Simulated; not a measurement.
**The self-interstitial O_i (8-fold void) in CaO (Fm-3m) at charge −1**

Aim: the structure, spin and electronic states of O_i (8-fold void) in CaO (Fm-3m) with charge −1. The model is a cell of 54 host atoms with 1 O put in.

Main program and level: unnamed code; plane-wave PAW DFT, r2SCAN and PBEsol; relaxation and single points of a defect supercell at fixed charge in a uniform background.

Most raw output is cut from this account.

**1. Set-up**

The cell holds 55 atoms: 27 Ca and 28 O. Cell: a = 10.173 Å, b = 10.173 Å, c = 10.173 Å, α = 60.0°, β = 60.0°, γ = 60.0°. It derives from CaO (space group Fm-3m). Nearest the centre at fractional (0.083, 0.750, 0.750): O55 at 0.00 Å, O54 at 2.08 Å, Ca17 at 2.08 Å, Ca5 at 2.08 Å, O16 at 2.08 Å, O12 at 2.08 Å, Ca13 at 2.08 Å, Ca35 at 2.08 Å. The cell carries charge −1.

Known beforehand: the electronic dielectric constant, 3.85, and the static one, 16.67, computed on the host (DFPT, PBEsol, on the r2SCAN cell), and a cell off the functional's own equilibrium shifts the ionic part.

The cell's shortest repeat is 10.2 Å.

Spin is on, and the cell's moment is fixed at 1 μB.

**2. Relaxation, r2SCAN**

Each atom starts 0.05 Å or so off its site in a random direction: a symmetric start keeps its symmetry, and would miss off-centre moves and Jahn–Teller distortions. Forces are taken at one point at (¼, ¼, ¼). The cell holds 1 electron more than the neutral one, with a uniform background that keeps it neutral on the whole. The electron count is odd, so at least one spin is unpaired; this run locks the moment at 1 μB.

File qm1_M1.relax/input.yaml:

```yaml
crystal:
  lattice:
    - [0.0, 7.19307716, 7.19307716]
    - [7.19307716, 0.0, 7.19307716]
    - [7.19307716, 7.19307716, 0.0]
  atoms:
    - { symbol: Ca, position: [0.0, 0.0, 0.0] }
    - { symbol: O, position: [0.16666667, 0.16666667, 0.16666667] }
    - { symbol: Ca, position: [0.0, 0.0, 0.33333333] }
    - { symbol: O, position: [0.16666667, 0.16666667, 0.5] }
    - { symbol: Ca, position: [0.0, 0.0, 0.66666667] }
    - { symbol: O, position: [0.16666667, 0.16666667, 0.83333333] }
    - { symbol: Ca, position: [0.0, 0.33333333, 0.0] }
    - { symbol: O, position: [0.16666667, 0.5, 0.16666667] }
    - { symbol: Ca, position: [0.0, 0.33333333, 0.33333333] }
    - { symbol: O, position: [0.16666667, 0.5, 0.5] }
    - { symbol: Ca, position: [0.0, 0.33333333, 0.66666667] }
    - { symbol: O, position: [0.16666667, 0.5, 0.83333333] }
    - { symbol: Ca, position: [0.0, 0.66666667, 0.0] }
    - { symbol: O, position: [0.16666667, 0.83333333, 0.16666667] }
    - { symbol: Ca, position: [0.0, 0.66666667, 0.33333333] }
    - { symbol: O, position: [0.16666667, 0.83333333, 0.5] }
    - { symbol: Ca, position: [0.0, 0.66666667, 0.66666667] }
    - { symbol: O, position: [0.16666667, 0.83333333, 0.83333333] }
    - { symbol: Ca, position: [0.33333333, 0.0, 0.0] }
    - { symbol: O, position: [0.5, 0.16666667, 0.16666667] }
    - { symbol: Ca, position: [0.33333333, 0.0, 0.33333333] }
    - { symbol: O, position: [0.5, 0.16666667, 0.5] }
    - { symbol: Ca, position: [0.33333333, 0.0, 0.66666667] }
    - { symbol: O, position: [0.5, 0.16666667, 0.83333333] }
    - { symbol: Ca, position: [0.33333333, 0.33333333, 0.0] }
    - { symbol: O, position: [0.5, 0.5, 0.16666667] }
    - { symbol: Ca, position: [0.33333333, 0.33333333, 0.33333333] }
    - { symbol: O, position: [0.5, 0.5, 0.5] }
    - { symbol: Ca, position: [0.33333333, 0.33333333, 0.66666667] }
    - { symbol: O, position: [0.5, 0.5, 0.83333333] }
    - { symbol: Ca, position: [0.33333333, 0.66666667, 0.0] }
    - { symbol: O, position: [0.5, 0.83333333, 0.16666667] }
    - { symbol: Ca, position: [0.33333333, 0.66666667, 0.33333333] }
    - { symbol: O, position: [0.5, 0.83333333, 0.5] }
    - { symbol: Ca, position: [0.33333333, 0.66666667, 0.66666667] }
    - { symbol: O, position: [0.5, 0.83333333, 0.83333333] }
    - { symbol: Ca, position: [0.66666667, 0.0, 0.0] }
    - { symbol: O, position: [0.83333333, 0.16666667, 0.16666667] }
    - { symbol: Ca, position: [0.66666667, 0.0, 0.33333333] }
    - { symbol: O, position: [0.83333333, 0.16666667, 0.5] }
    - { symbol: Ca, position: [0.66666667, 0.0, 0.66666667] }
    - { symbol: O, position: [0.83333333, 0.16666667, 0.83333333] }
    - { symbol: Ca, position: [0.66666667, 0.33333333, 0.0] }
    - { symbol: O, position: [0.83333333, 0.5, 0.16666667] }
    - { symbol: Ca, position: [0.66666667, 0.33333333, 0.33333333] }
    - { symbol: O, position: [0.83333333, 0.5, 0.5] }
    - { symbol: Ca, position: [0.66666667, 0.33333333, 0.66666667] }
    - { symbol: O, position: [0.83333333, 0.5, 0.83333333] }
    - { symbol: Ca, position: [0.66666667, 0.66666667, 0.0] }
    - { symbol: O, position: [0.83333333, 0.83333333, 0.16666667] }
    - { symbol: Ca, position: [0.66666667, 0.66666667, 0.33333333] }
    - { symbol: O, position: [0.83333333, 0.83333333, 0.5] }
    - { symbol: Ca, position: [0.66666667, 0.66666667, 0.66666667] }
    - { symbol: O, position: [0.83333333, 0.83333333, 0.83333333] }
    - { symbol: O, position: [0.083333, 0.75, 0.75] }
  host:
    repeats: [3, 3, 3]
    atoms:
      - { symbol: Ca, position: [0.0, 0.0, 0.0] }
      - { symbol: O, position: [0.5, 0.5, 0.5] }
total_charge: -1
basis:
  ecutwfc: 500
  xc_grid: 2
hamiltonian:
  xc: r2scan
  pseudopotentials: { kind: paw, paw: { folder: soft_1 } }
kpoints:
  mp_grid: { grid: [1, 1, 1], shift: [0.25, 0.25, 0.25] }
magnetization:
  spin_polarized: true
  initial_magnetization: 1
  spin_locking: { lock_magnetization: hard }
scf:
  occupations: { method: fixed }
  max_iter: 60
output:
  forces: true
  charged_corrections:
    epsilon: 3.85
    static_epsilon: 16.67
    defect_position: [0.083333, 0.75, 0.75]
relax:
  f_tol: 0.02
  max_steps: 80
  random_displacement: { amplitude: 0.05, seed: 7811 }
checkpoint:
  write: "../qm1_M1.relax.run"
  compress: false
  write_wavefunctions: true
  write_every: 100000
```

Command:

```
dft run input.yaml --threads 4 --pin off --max-ram 15073MiB --backend cpu --events-out ev --progress --plain --runs-dir out
```

It took 6.8 min on 4 threads of Arm Neoverse V1, shared host; peak memory 3.2 GiB.

Relaxation path:

| step | energy less that of the first step (eV) | largest force component (eV/Å) |
| --- | --- | --- |
| 1 | 0.0000 | 3.4686 |
| 2 | -2.6339 | 1.5633 |
| 3 | -3.3938 | 0.5583 |
| 4 | -3.4570 | 0.5552 |
| 5 | -3.5230 | 0.2540 |
| 6 | -3.5373 | 0.0931 |
| 7 | -3.5405 | 0.0762 |
| 8 | -3.5423 | 0.0222 |
| 9 | -3.5422 | 0.0234 |
| 10 | -3.5423 | 0.0223 |
| 11 | -3.5422 | 0.0232 |
| 12 | -3.5423 | 0.0150 |

Relaxation steps 9, 11 were tried and not accepted.

The atoms that moved most (Å, from the sites as typed, ahead of the random displacement, the mean shift of all atoms taken out):

| atom | dx | dy | dz | length |
| --- | --- | --- | --- | --- |
| O55 | -0.270 | 0.242 | -0.266 | 0.450 |
| O12 | -0.230 | 0.251 | -0.233 | 0.413 |
| O16 | -0.099 | -0.188 | 0.188 | 0.284 |
| O54 | 0.187 | -0.187 | -0.099 | 0.282 |
| O18 | 0.180 | 0.105 | 0.180 | 0.275 |
| Ca5 | -0.099 | 0.093 | -0.099 | 0.168 |
| Ca17 | -0.056 | -0.102 | -0.056 | 0.129 |
| Ca35 | -0.045 | 0.051 | 0.084 | 0.108 |

The largest force component ends at 0.0150 eV/Å, within the tolerance of 0.02 eV/Å. The energy fell by 3.54 eV, counted from the randomly displaced start.

Neighbours of O55 at the end:

| atom | distance (Å) |
| --- | --- |
| O12 | 2.040 |
| Ca17 | 2.081 |
| Ca35 | 2.089 |
| Ca13 | 2.090 |
| Ca5 | 2.357 |
| O16 | 2.538 |
| O54 | 2.541 |
| O18 | 2.559 |

**3. Levels and charges at this geometry**

Defect states can disperse in a cell of this size, so the energy is taken again at a 2×2×2 shifted mesh, on the relaxed structure. This run also reports how far each state near the gap is spread, and the spin density at the nuclei.

The sampling is now a 2×2×2 shifted mesh.

File qm1_M1.point/input.yaml:

```yaml
crystal:
  checkpoint: "../qm1_M1.relax.run"
  host: checkpoint
total_charge: -1
basis:
  ecutwfc: 500
  xc_grid: 2
hamiltonian:
  xc: r2scan
  pseudopotentials: { kind: paw, paw: { folder: soft_1 } }
kpoints:
  mp_grid: { grid: [2, 2, 2], shift: [0.5, 0.5, 0.5] }
magnetization:
  spin_polarized: true
  initial_magnetization: 1
  spin_locking: { lock_magnetization: hard }
scf:
  occupations: { method: fermi_dirac, width: 0.01 }
  max_iter: 60
output:
  forces: true
  eigenvalues: true
  charged_corrections:
    epsilon: 3.85
    static_epsilon: 16.67
    defect_position: [0.083333, 0.75, 0.75]
  eigenstates: { localisation: true }
  populations: true
  efg: {}
  band_densities: [{ bands: [v1, v1] }, { bands: [c1, c1] }]
  write_density: true
  write_potential: true
  volumetric_format: npy
  elf: true
checkpoint:
  read: "../qm1_M1.relax.run"
  write: "../qm1_M1.point.run"
  compress: false
  write_wavefunctions: false
  write_every: 100000
```

Elapsed: 4.5 min, on 4 threads; peak memory 5.4 GiB.

Under r2SCAN at a 2×2×2 shifted mesh the largest force component on this structure is 0.04 eV/Å.

From eigenstates.tsv, first k-point; energies on the run's zero. The participation number counts the atoms that a state is spread over, of 55; bands count from 0.

| spin | band | energy (eV) | occupation | participation | largest share on | share |
| --- | --- | --- | --- | --- | --- | --- |
| down | 213 | 7.226 | 1.00 | 19.4 | O16 | 0.12 |
| down | 214 | 7.333 | 1.00 | 17.5 | O16 | 0.11 |
| down | 215 | 7.417 | 1.00 | 28.1 | O12 | 0.07 |
| down | 216 | 7.420 | 1.00 | 20.6 | O16 | 0.11 |
| down | 217 | 8.077 | 1.00 | 4.3 | O55 | 0.39 |
| down | 218 | 8.105 | 1.00 | 4.3 | O55 | 0.38 |
| down | 219 | 10.336 | 0.00 | 3.2 | O55 | 0.44 |
| down | 220 | 12.238 | 0.00 | 45.4 | Ca51 | 0.03 |
| down | 221 | 12.271 | 0.00 | 44.3 | Ca5 | 0.04 |
| down | 222 | 12.339 | 0.00 | 44.3 | Ca51 | 0.04 |
| down | 223 | 12.710 | 0.00 | 43.6 | Ca39 | 0.04 |
| up | 214 | 7.247 | 1.00 | 24.4 | O16 | 0.09 |
| up | 215 | 7.381 | 1.00 | 24.1 | O18 | 0.09 |
| up | 216 | 7.389 | 1.00 | 28.6 | O18 | 0.07 |
| up | 217 | 7.864 | 1.00 | 4.5 | O18 | 0.34 |
| up | 218 | 7.898 | 1.00 | 4.7 | O55 | 0.31 |
| up | 219 | 8.310 | 1.00 | 4.2 | O55 | 0.35 |
| up | 220 | 12.236 | 0.00 | 45.5 | Ca51 | 0.03 |
| up | 221 | 12.256 | 0.00 | 44.6 | Ca5 | 0.04 |
| up | 222 | 12.324 | 0.00 | 43.6 | Ca51 | 0.04 |
| up | 223 | 12.707 | 0.00 | 43.6 | Ca39 | 0.04 |
| up | 224 | 12.709 | 0.00 | 44.7 | Ca53 | 0.04 |

Under r2SCAN at the first k-point of a 2×2×2 shifted mesh, the highest filled state is spin up, spread over 4 of 55 atoms, and the lowest empty one, 2.03 eV above it, is spin down, spread over 3 of 55 atoms.

Löwdin populations of the atoms near the centre, and their excess over far atoms of the same element, which can also hold differences between inequivalent host sites (the log counts sites from 0):

| atom | distance from the centre (Å) | electrons | excess |
| --- | --- | --- | --- |
| O55 | 0.45 | 7.043 | -0.329 |
| Ca5 | 1.91 | 8.335 | -0.001 |
| Ca13 | 2.18 | 8.323 | -0.013 |
| Ca35 | 2.18 | 8.323 | -0.013 |
| Ca17 | 2.20 | 8.322 | -0.014 |
| O18 | 2.34 | 7.356 | -0.016 |
| O54 | 2.35 | 7.355 | -0.018 |
| O16 | 2.35 | 7.354 | -0.018 |

The largest moments in the atoms' spheres: O55 0.49, O12 0.38, O16 0.02, O54 0.02, O18 0.01, Ca5 0.01 μB.

Contact couplings A = (2/3) μ0 ge μB gN μN ρs / (2S h), for each element's most abundant magnetic isotope:

| atom | isotope | distance from the centre (Å) | contact spin density (e/Å³) | A (MHz) |
| --- | --- | --- | --- | --- |
| O12 | 17O | 2.49 | 1.42 | -127.5 |
| O55 | 17O | 0.45 | 0.994 | -89.3 |
| Ca5 | 43Ca | 1.91 | 0.127 | -5.7 |
| O16 | 17O | 2.35 | 0.0463 | -4.2 |
| Ca35 | 43Ca | 2.18 | -0.0909 | 4.1 |
| Ca13 | 43Ca | 2.18 | -0.0909 | 4.1 |
| Ca17 | 43Ca | 2.20 | -0.0907 | 4.0 |
| O54 | 17O | 2.35 | 0.0448 | -4.0 |
| O18 | 17O | 2.34 | 0.0349 | -3.1 |
| O2 | 17O | 5.21 | 0.0179 | -1.6 |

Spin density in the bc plane at fractional x = 0.083, through the centre, with atoms of O within 0.45 Å of it.

Ten even steps from '_' (-0.08 × 1e-1 e/Å³) to '@' (8.30 × 1e-1 e/Å³), each cell a mean:
```
__________________________________________________________
__________________________________________________________
__________________________________________________________
____________________________________....__________________
____________________________________--##--::______________
____________________________________..==++@@==..__________
__________________________________________====..__________
__________________________________________________________
__________________________________________________________
__________________________________________________________
__________________________________________________________
__________________________________________________________
__________________________________________________________
__________________________________________________________
__________________________________________________________
__________________________________________________________
__________________________________________________________
__________________________________________________________
__________________________________________________________
__________________________________________________________
__________________________________________________________
__________________________________________________________
__________________________________________________________
__________________________________________________________
```
Columns run along b (10.2 Å), rows up along c (10.2 Å). Atoms in or near the plane, at fractional coordinates: O at (0.70, 0.77).

Valence density in the bc plane at fractional x = 0.083, through the centre, with atoms of O within 0.45 Å of it. It is the smooth field of the valence electrons, not physical close to the nuclei.

Values in e/Å³, 13 rows by 16 columns, each cell a mean:
```
1.0 0.2 0.3 0.3 0.8 1.1 0.4 0.3 0.2 0.4 1.0 0.4 0.2 0.3 0.4 1.2
0.3 0.2 0.7 0.9 0.3 0.2 0.2 0.5 0.4 0.3 0.7 0.5 0.2 0.5 0.8 0.3
0.1 0.1 0.2 0.6 0.4 0.1 0.1 0.1 0.2 0.3 2.5 4.5 0.8 0.2 0.4 0.3
0.1 0.0 0.1 0.2 0.5 0.2 0.0 0.0 0.1 0.3 0.9 3.1 1.3 0.2 0.6 0.6
0.6 0.1 0.2 0.3 1.2 1.1 0.2 0.2 0.2 0.6 1.0 0.4 0.2 0.2 0.8 1.9
0.4 0.2 0.6 0.7 0.4 0.6 0.3 0.5 0.8 0.4 0.5 0.3 0.2 0.4 0.3 0.5
0.1 0.1 0.4 0.8 0.4 0.1 0.1 0.3 0.8 0.6 0.2 0.1 0.1 0.5 0.8 0.3
0.1 0.0 0.1 0.2 0.3 0.1 0.0 0.1 0.2 0.3 0.2 0.1 0.0 0.1 0.4 0.3
0.5 0.1 0.1 0.3 1.2 0.9 0.1 0.1 0.1 0.7 1.1 0.3 0.1 0.1 0.4 1.2
0.8 0.3 0.5 0.4 0.6 0.9 0.3 0.4 0.5 0.4 1.0 0.6 0.3 0.5 0.4 0.8
0.1 0.2 0.6 1.0 0.4 0.1 0.1 0.4 1.0 0.6 0.2 0.1 0.2 0.9 0.8 0.2
0.1 0.0 0.1 0.3 0.3 0.1 0.0 0.1 0.3 0.4 0.2 0.0 0.1 0.2 0.4 0.2
0.3 0.1 0.1 0.2 0.8 0.4 0.1 0.1 0.1 0.6 0.7 0.1 0.1 0.1 0.4 0.8
```
Columns run along b (10.2 Å), rows up along c (10.2 Å). Atoms in or near the plane, at fractional coordinates: O at (0.70, 0.77).

Electrostatic potential energy in the bc plane at fractional x = 0.083, through the centre, with atoms of O within 0.45 Å of it. With pseudopotentials it is smooth inside the atoms' cores, unlike the true potential.

Values in eV, 13 rows by 16 columns, each cell a mean:
```
 -8   8  11   8  -5 -10   5  11  11   2  -9   1  11  12   6 -10
  5   9   8   6   9   5   8  10  12  11   5   7  11  11   9   8
 11  11  11   9  11  11  11  12  12  12 -10 -14   6  11  10  12
  8  11  10   5   1   6  10  11   8   5   2  -9  -2   8  -1   0
 -3  10  11   5 -11 -10   6  11   9  -3  -9   5  12  10  -4 -16
  1   9  10   8   5  -2   5  10   8   7  -1   3  11  12   9   1
 10  11  11   7  11  10  10  11   7  10  10   9  11  11   9  11
 11  11  10   8   6   9  11  11   9   7   8  10  11  10   8   8
  0  10  11   4 -11  -6   8  11   8  -5 -10   4  11  10   1 -11
 -6   7  11   9   0  -7   4  11  10   5  -8  -1  10  10   8  -4
  7   9   9   5  11   8   9  11   5  10   9   7  10   6   7  10
 11  11  11  10  10  11  11  11  10   9  10  11  11  11   9  10
  4  10  10   4  -5   2  10  11   7  -3  -4   7  11  10   2  -5
```
Columns run along b (10.2 Å; values clipped at the 3rd and 97th percentile), rows up along c (10.2 Å). Atoms in or near the plane, at fractional coordinates: O at (0.70, 0.77).

**4. Levels and charges at this geometry, PBEsol**

PBEsol on the same structure is run to see how far the result rests on the functional, though not on the errors that semilocal functionals share; the sampling changes too, to one point at (¼, ¼, ¼), so differences hold both changes. This run also reports how far each state near the gap is spread, and the spin density at the nuclei.

The sampling is now one point at (¼, ¼, ¼).

File qm1_M1.pbesol/input.yaml:

```yaml
crystal:
  checkpoint: "../qm1_M1.relax.run"
  host: checkpoint
total_charge: -1
basis:
  ecutwfc: 420
  xc_grid: 2
hamiltonian:
  xc: pbesol
  pseudopotentials: { kind: paw, paw: { folder: soft_1 }, xc_functional: pbe }
kpoints:
  mp_grid: { grid: [1, 1, 1], shift: [0.25, 0.25, 0.25] }
magnetization:
  spin_polarized: true
  initial_magnetization: 1
  spin_locking: { lock_magnetization: hard }
scf:
  occupations: { method: fermi_dirac, width: 0.01 }
  max_iter: 60
output:
  forces: true
  eigenvalues: true
  charged_corrections:
    epsilon: 3.85
    static_epsilon: 16.67
    defect_position: [0.083333, 0.75, 0.75]
  eigenstates: { localisation: true }
  populations: true
  efg: {}
checkpoint:
  write: "../qm1_M1.pbesol.run"
  compress: false
  write_wavefunctions: false
  write_every: 100000
```

The job ended after 54 s (4 threads; peak memory 2.3 GiB).

Under PBEsol at one point at (¼, ¼, ¼) the largest force component on this structure is 0.04 eV/Å.

Under PBEsol at one point at (¼, ¼, ¼), the highest filled state is spin up, spread over 4 of 55 atoms, and the lowest empty one, 1.17 eV above it, is spin down, spread over 3 of 55 atoms.

The largest moments in the atoms' spheres: O55 0.44, O12 0.37, O16 0.02, O54 0.02, O18 0.02, Ca5 0.01 μB.

Contact couplings A = (2/3) μ0 ge μB gN μN ρs / (2S h), for each element's most abundant magnetic isotope:

| atom | isotope | distance from the centre (Å) | contact spin density (e/Å³) | A (MHz) |
| --- | --- | --- | --- | --- |
| O12 | 17O | 2.49 | 1.05 | -94.4 |
| O55 | 17O | 0.45 | 0.556 | -49.9 |
| Ca5 | 43Ca | 1.91 | 0.0979 | -4.4 |
| Ca17 | 43Ca | 2.20 | -0.0661 | 2.9 |
| O16 | 17O | 2.35 | 0.0322 | -2.9 |

From the caveats of place-levels on the r2SCAN run of this state at a 2×2×2 shifted mesh, each cut to its opening words:

- charge −1 (1 μB): it parts from the run at its places by a charge that spreads by about 1.5 Å along one vector (1.4 Å or more is wide), by the spins about the atoms, where the [...]
- charge −1 (1 μB): its displacements don't fall off away from the defect: farther atoms stand 0.018 Å off the host's places
- charge −1 (1 μB): flagged: stability check not made

**5. Results**

```
charge                                                                     : −1
total moment                                                               : 1.00 μB, locked in the input
energy gained in the first finished relaxation of this state as set up     : 3.54 eV, from the start as set up
largest displacement from the places given at the start (r2SCAN)           : 0.45 Å
neighbours of O55 (r2SCAN)                                                 : O 2.04, Ca 2.08, Ca 2.09, Ca 2.09, Ca 2.36, O 2.54, O 2.54, O 2.56 Å
highest filled state at the first k-point (r2SCAN, 2×2×2 shifted mesh)     : spin up, spread over 4 of 55 atoms
lowest empty state at the first k-point (r2SCAN, 2×2×2 shifted mesh)       : 2.03 eV above it, spin down, spread over 3 of 55 atoms
largest moment in an atom's sphere (r2SCAN, 2×2×2 shifted mesh)            : 0.49 μB on O55
largest contact hyperfine coupling (r2SCAN, 2×2×2 shifted mesh)            : -128 MHz (17O, O12)
highest filled state at the first k-point (PBEsol, one point at (¼, ¼, ¼)) : spin up, spread over 4 of 55 atoms
lowest empty state at the first k-point (PBEsol, one point at (¼, ¼, ¼))   : 1.17 eV above it, spin down, spread over 3 of 55 atoms
largest moment in an atom's sphere (PBEsol, one point at (¼, ¼, ¼))        : 0.44 μB on O55
largest contact hyperfine coupling (PBEsol, one point at (¼, ¼, ¼))        : -94 MHz (17O, O12)
```

At charge −1 the cell relaxes by 3.54 eV from its start (a figure that depends in part on that start) in its first finished relaxation; after the last one (r2SCAN) atoms stand up to 0.45 Å from the places given at the start; at the first k-point (r2SCAN, 2×2×2 shifted mesh) the highest filled state is spread over 4 of 55 atoms and the lowest empty one lies 2.03 eV above it. place-levels (r2SCAN) holds charge −1 at 1 μB, and puts (0/−1) at 2.94 eV (no change of the lowest state) and (−1/−2) at 2.32 eV (no change of the lowest state) above the valence top, with a gap of 4.20 eV. The energy fell by 3.542 eV from the randomly displaced start; against the sites as typed, O55 ends farthest off, by 0.45 Å, once the mean shift is taken out. Against a neutral run at the same places, place-levels reads the difference in charge as wide (1.50 Å where it is widest against the cell, wide from 1.44 Å); the carrier so read can be that of either run. Limits (r2SCAN results): r2SCAN makes the gap too small and tends to spread out bound carriers.

[Logs are printed without paths, hosts, clocks, repeated set-up lines and the standing remarks that a program may print on its own settings, such as how far it seeks lower states.]

[Hosts, paths, dates, database ids (printed as entryN), source tags and the programs' standing remarks are cut or masked in the printed files.]

[A defect's name tells the site on which it was built; relaxed atoms can leave that site.]

[For some hosts the program warned that the k-mesh of the response run may be too coarse for force constants and the static dielectric constant; such warnings are not shown here.]
